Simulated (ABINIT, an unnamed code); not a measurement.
# RbBr (Fm-3m): one start, several treatments of the self-energy, part 2 of 2

Wanted: the gap of RbBr (Fm-3m) under several approximations.

ABINIT 10.8.3.22 (patched build); PBE and many-body steps on it, plane waves. Known limits of the many-body steps: not at the basis limit; no spin-orbit coupling.

So far. Step 6 (G0W0, von der Linden-Horsch plasmon pole): Against G0W0 in ABINIT (4×4×4 mesh, 61 bands, screening to 114.3 eV, Godby-Needs plasmon pole), the gap moves by +0.117 eV. Step 7 (One-shot COHSEX): Against G0W0 in ABINIT (4×4×4 mesh, 61 bands, screening to 114.3 eV, Godby-Needs plasmon pole), the gap moves by +1.385 eV.

The database entry behind the starting cell differs from later determinations by our own check (about 0.5 % short), so it need not match the best structure at ambient conditions.

**8. One-shot Hartree-Fock**

This step: one-shot Hartree-Fock on PBE, plane waves, norm-conserving pseudopotentials.

Input file run.abi:

```
acell 3*1.0 Angstrom
rprim 
  0.000000000000 3.427000000000 3.427000000000
  3.427000000000 0.000000000000 3.427000000000
  3.427000000000 3.427000000000 -0.000000000000
ntypat 2
znucl 37 35
natom 2
typat 1 2
xred 
  0.000000000000 0.000000000000 0.000000000000
  0.500000000000 0.500000000000 0.500000000000
pp_dirpath "pseudos"
pseudos "Rb.upf, Br.upf"
ecut 19
ngkpt 4 4 4
nshiftk 1
shiftk 0 0 0
kptopt 1
chksymbreak 0
istwfk *1
occopt 1
irdwfk 1
optdriver 4
nband 12
gwcalctyp 5
ecutsigx 19
symsigma 1
nkptgw 1
kptgw 
  0.0000000000 0.0000000000 0.0000000000
bdgw 
  6 12
ixc_sigma 40
fftgw 31
indata_prefix "in"
outdata_prefix "out"
tmpdata_prefix "tmp"
```

The run is started by

```
$ abinit run.abi > log
```

Numbers of over 12 decimals in the logs are rounded to 6 here.

The log of the run:

```text
.Version 10.8.3.22 of ABINIT. v10.8.2 released Aug 2026.

 Symmetries : space group Fm -3 m (#225); Bravais cF (face-center cubic)
[... echo of the input left out ...]
== DATASET  1 ==================================================================
-   mpi_nproc: 1, omp_nthreads: -1 (-1 if OMP is not activated)

--- !DatasetInfo
iteration_state: {dtset: 1, }
dimensions: {natom: 2, nkpt: 8, mband: 12, nsppol: 1, nspinor: 1, nspden: 1, mpw: 2180, }
cutoff_energies: {ecut:  19.0, pawecutdg:  -1.0, }
[...]
10   6.243  -7.381  -3.248   0.000   1.000   0.000  -3.248   4.133  10.376
       11   6.243  -7.381  -3.248   0.000   1.000   0.000  -3.248   4.133  10.376
       12   6.243  -7.381  -3.248   0.000   1.000   0.000  -3.248   4.133  10.376

== END DATASET(S) ==============================================================
================================================================================

 -outvars: echo values of variables after computation  --------
           etotal      0.0000000000E+00
            nband          12
             nkpt           8
          spgroup         225
 [... the other variables as echoed above ...]

 Calculation completed.
```

Numbers from this step:

```yaml
quasiparticle_gap_on_the_points_computed: 11.67 eV
starting_gap_on_the_mesh: 4.364 eV
k_of_the_valence_top: 0, 0, 0
k_of_the_conduction_bottom: 0, 0, 0
least_direct_quasiparticle_gap_on_the_computed_points: 11.67 eV
```

Against G0W0 in ABINIT (4×4×4 mesh, 61 bands, screening to 114.3 eV, Godby-Needs plasmon pole), the gap moves by +5.120 eV.

**9. Screening, 4×4×4 mesh, 61 bands, screening to 114.3 eV**

This step: RPA screening on PBE, plane waves, norm-conserving pseudopotentials.

Edit run.abi of step 8 so:

```diff
@@ -23,14 +23,14 @@
 irdwfk 1
-optdriver 4
-nband 12
-gwcalctyp 5
-ecutsigx 19
-symsigma 1
-nkptgw 1
-kptgw 
-  0.0000000000 0.0000000000 0.0000000000
-bdgw 
-  6 12
-ixc_sigma 40
-fftgw 31
+optdriver 3
+nband 61
+ecuteps 4.2
+inclvkb 2
+awtr 1
+symchi 1
+gwcalctyp 2
+nfreqre 16
+freqremax 40 eV
+nfreqim 8
+spmeth 1
+nomegasf 120
 indata_prefix "in"
```

The run is started by

```
$ abinit run.abi > log
```

The log of the run:

```text
.Version 10.8.3.22 of ABINIT. v10.8.2 released Aug 2026.

 Symmetries : space group Fm -3 m (#225); Bravais cF (face-center cubic)
[... echo of the input left out ...]
== DATASET  1 ==================================================================
-   mpi_nproc: 1, omp_nthreads: -1 (-1 if OMP is not activated)

--- !DatasetInfo
iteration_state: {dtset: 1, }
dimensions: {natom: 2, nkpt: 8, mband: 61, nsppol: 1, nspinor: 1, nspden: 1, mpw: 2180, }
cutoff_energies: {ecut:  19.0, pawecutdg:  -1.0, }
electrons: {nelect:   1.60000000E+01, charge:   0.00000000E+00, occopt:   1.00000000E+00, tsmear:   1.00000000E-02, }

 SCREENING: Calculation of the susceptibility and dielectric matrices

 Based on a program developped by R.W. Godby, V. Olevano, G. Onida, and L. Reining.
 Incorporated in ABINIT by V. Olevano, G.-M. Rignanese, and M. Torrent.
.Using double precision arithmetic ; gwpc =  8

[... cell and pseudopotentials left out ...]
--------------------------------------------------------------------------------

 ==== K-mesh for the wavefunctions ====
 Number of points in the irreducible wedge :     8
[... list of points left out ...]
 Together with 48 symmetry operations and time-reversal symmetry
 yields    64 points in the full Brillouin Zone.

 ==== Q-mesh for the screening function ====
 Number of points in the irreducible wedge :     8
[... list of points left out ...]
 Together with 48 symmetry operations and time-reversal symmetry
 yields    64 points in the full Brillouin Zone.

 setmesh: FFT mesh size selected  =    27x   27x   27
          total number of points  =        19683

 vcoul_init : cutoff-mode = AUXILIARY_FUNCTION
 q-points for optical limit:   1
     1)      0.000010    0.000020    0.000030

- screening: taking advantage of time-reversal symmetry
- Maximum band index for partially occupied states nbvw = 8
- Remaining bands to be divided among processors   nbcw = 53
- Number of bands treated by each node ~53

 Number of electrons calculated from density =   16.0000; Expected =   16.0000
 average of density, n =  0.029454
 r_s =    2.0087
 omega_plasma =   16.5551 [eV]

 calculating chi0 at frequencies [eV] :
  1    0.000000E+00    0.000000E+00
  2    2.666667E+00    0.000000E+00
  3    5.333333E+00    0.000000E+00
[...]
23    0.000000E+00    4.216289E+01
 24    0.000000E+00    5.936581E+01

--------------------------------------------------------------------------------
  q-point number  1        q = ( 0.000000, 0.000000, 0.000000) [r.l.u.]
--------------------------------------------------------------------------------
[... chi0 elements left out ...]
  [... further frequencies ...]

 No. of calculated frequencies >  15, stop printing
 For q-point:  0.000010 0.000020 0.000030
  dielectric constant =   2.3595
  dielectric constant without local fields =   2.8368

  Average fulfillment of the sum rule on Im[epsilon] for q-point    1 :     69.84  [%]
[... wings left out ...]
  q-point number  2        q = ( 0.250000, 0.000000, 0.000000) [r.l.u.]
--------------------------------------------------------------------------------
[... chi0 elements left out ...]
  [... further frequencies ...]

 No. of calculated frequencies >  15, stop printing
  Average fulfillment of the sum rule on Im[epsilon] for q-point    2 :     86.41  [%]

 [... 6 further q-points ...]
```

This step gave:

| Quantity | Value |
| --- | --- |
| ε∞ with local fields, on this mesh, along the program's q direction | 2.360 |
| the same without local fields | 2.837 |
| plasma frequency | 16.56 eV |
| plane waves in the screening matrix | 229 |

**10. G0W0, contour deformation**

This step: G0W0 on PBE, plane waves, norm-conserving pseudopotentials.

Edit run.abi of step 9 so:

```diff
@@ -23,14 +23,14 @@
 irdwfk 1
-optdriver 3
+optdriver 4
 nband 61
+gwcalctyp 2
+ecutsigx 19
+symsigma 1
+nkptgw 1
+kptgw 
+  0.0000000000 0.0000000000 0.0000000000
+bdgw 
+  6 12
 ecuteps 4.2
-inclvkb 2
-awtr 1
-symchi 1
-gwcalctyp 2
-nfreqre 16
-freqremax 40 eV
-nfreqim 8
-spmeth 1
-nomegasf 120
+irdscr 1
 indata_prefix "in"
```

The run is started by

```
$ abinit run.abi > log
```

The log of the run:

```text
.Version 10.8.3.22 of ABINIT. v10.8.2 released Aug 2026.

 Symmetries : space group Fm -3 m (#225); Bravais cF (face-center cubic)
[... echo of the input left out ...]
== DATASET  1 ==================================================================
-   mpi_nproc: 1, omp_nthreads: -1 (-1 if OMP is not activated)

--- !DatasetInfo
iteration_state: {dtset: 1, }
dimensions: {natom: 2, nkpt: 8, mband: 61, nsppol: 1, nspinor: 1, nspden: 1, mpw: 2180, }
cutoff_energies: {ecut:  19.0, pawecutdg:  -1.0, }
[...]
7  -1.042 -12.668 -16.491   2.066   0.810  -0.235 -14.090  -1.422  -2.464
[...]
12   6.243  -7.381  -3.248  -2.635   0.862  -0.160  -6.089   1.292   7.535
       12   0.000   0.000   0.000  -0.002   0.000   0.000  -0.002  -0.002  -0.002

== END DATASET(S) ==============================================================
================================================================================

 -outvars: echo values of variables after computation  --------
           etotal      0.0000000000E+00
            nband          61
             nkpt           8
          spgroup         225
 [... the other variables as echoed above ...]

 Calculation completed.
```

Numbers from this step:

* G0W0 gap on the points computed: 6.522 eV
* starting gap on the mesh: 4.364 eV
* k of the valence top: 0, 0, 0
* k of the conduction bottom: 0, 0, 0
* least direct G0W0 gap on the computed points: 6.522 eV

Against G0W0 in ABINIT (4×4×4 mesh, 61 bands, screening to 114.3 eV, Godby-Needs plasmon pole), the gap moves by −0.025 eV.

**11. Side by side**

```
                                     run   mesh  bands  screening cutoff (eV)  DFT gap (eV)  gap on the mesh (eV)  direct (eV)  ε∞ used
          G0W0, Godby-Needs plasmon pole  4×4×4     61                  114.3         4.364                 6.547        6.547     2.36
      G0W0, Hybertsen-Louie plasmon pole  4×4×4     61                  114.3         4.364                 6.695        6.695     2.36
G0W0, von der Linden-Horsch plasmon pole  4×4×4     61                  114.3         4.364                 6.664        6.664     2.36
                         one-shot COHSEX  4×4×4     61                  114.3         4.364                 7.932        7.932     2.36
                   one-shot Hartree-Fock  4×4×4      -                      -         4.364                11.667       11.667        -
               G0W0, contour deformation  4×4×4     61                  114.3         4.364                 6.522        6.522     2.36
```

**12. What came out**

* G0W0, Godby-Needs plasmon pole: 6.547 eV
* G0W0, Hybertsen-Louie plasmon pole: 6.695 eV
* G0W0, von der Linden-Horsch plasmon pole: 6.664 eV
* one-shot COHSEX: 7.932 eV
* one-shot Hartree-Fock: 11.667 eV
* G0W0, contour deformation: 6.522 eV
* known limits: not at the basis limit; no spin-orbit coupling

**Reading.** G0W0, Hybertsen-Louie plasmon pole: +0.148 eV against G0W0, Godby-Needs plasmon pole. G0W0, von der Linden-Horsch plasmon pole: +0.117 eV against G0W0, Godby-Needs plasmon pole. One-shot COHSEX: +1.385 eV against G0W0, Godby-Needs plasmon pole. One-shot Hartree-Fock: +5.120 eV against G0W0, Godby-Needs plasmon pole. G0W0, contour deformation: −0.025 eV against G0W0, Godby-Needs plasmon pole. Bare exchange alone opens the gap to 11.67 eV; against G0W0, correlation takes back 5.12 eV. Static COHSEX lies above G0W0: it lacks the factor Z and overstates the Coulomb hole of the filled states. Bands and cutoff are finite, so the gap is not at the basis limit. The miss can reach some tenths of an eV and take either sign; the mesh is an error of its own. In the G0W0 runs levels were corrected at 1 k point alone, so a gap called «on the mesh» is the least over those, and an edge elsewhere would be missed. The many-body steps are scalar-relativistic: spin-orbit coupling is not in them.

[Paths, hosts, dates, memory and timing lines, banners, echoed tables and standing remarks are left out of the program output.]

[Logs are printed without paths, hosts, clocks, repeated set-up lines and the standing remarks that a program may print on its own settings, such as how far it seeks lower states.]

[Runs of the session that timed out or met a known fault of the program may be left out.]

[Hosts, paths, dates, database ids (printed as entryN), source tags and the programs' standing remarks are cut or masked in the printed files.]

[G0W0 gaps are taken among the corrected bands and points alone; a level outside them can change the order at an edge.]

[Where the unnamed code stands beside ABINIT at settings called matched, ABINIT's density can come from a denser mesh and the files from another edition; pairs whose starting gaps differed by over 0.03 eV were left out, so agreement reads better than it is.]
